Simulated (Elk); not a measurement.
BaS (Fm-3m): refractive index against wavelength

The refractive index of BaS (Fm-3m) below the direct gap (2.16 eV on the mesh) is read from one computed spectrum, n = √(Re ε).

Cell: a, b, c = 4.517, 4.517, 4.517 Å (primitive vectors), 2 atoms.

Method: Elk 11.2.3 (patched build), LDA, independent particles, k-mesh 9×9×9, Lorentzian half width 0.15 eV.

Launch of the response step: `OMP_NUM_THREADS=4 elk`. The run took 8 s, its band step included, on 4 threads of Arm Neoverse V1, on a shared host.

```tsv
wavelength (nm)	photon energy E (eV)	n
3000	0.413	2.3378
2000	0.620	2.3468
1550	0.800	?
1310	0.946	2.3697
1064	1.165	2.3923
850	1.459	2.4353
```

In the single-oscillator model n² − 1 = E₀E_d/(E₀² − E²), so 1/(n² − 1) = E₀/E_d − E²/(E₀E_d) is linear in E².

Working, on the rows shown:

| x = E² (eV²) | y = 1/(n² − 1) |
| --- | --- |
| 0.170801 | 0.223949 |
| 0.384302 | 0.221854 |
| 0.895757 | 0.216662 |
| 1.35784 | 0.211725 |
| 2.12762 | 0.202812 |

Means: x̄ = 0.98727, ȳ = 0.2154. Σ(x − x̄)(y − ȳ) = -0.0267, Σ(x − x̄)² = 2.476. Slope = -0.0267 / 2.476 = -0.01078; intercept = ȳ − slope · x̄ = 0.22605. Turned back into n, the line misses the rows shown by at most 0.0015.

**Question.** Predict the last column of the withheld row from the fit.

**Answer.** At x = 0.63984 the line gives y = 0.21915, that is 2.3586. The run gave 2.3580, so the interpolation is off by 0.00063, 0.6 % of the range in the table.

Refitted with all rows, the slope is -0.0108 and the intercept 0.22609. These give E₀ = √(intercept/−slope) = 4.58 eV and E_d = E₀/intercept = 20.2 eV; E₀ is 2.1 times the direct gap. The electronic limit at long wavelengths, without lattice vibrations, is n = √(1 + 1/intercept) = 2.329. Excitons are left out and so are local fields; LDA gaps are as a rule too small. The values come from a sum over the points of one k-mesh and carry its error, which grows as the direct gap shrinks. Spin-orbit coupling is left out.

[Logs are printed without paths, hosts, clocks, repeated set-up lines and the standing remarks that a program may print on its own settings, such as how far it seeks lower states.]
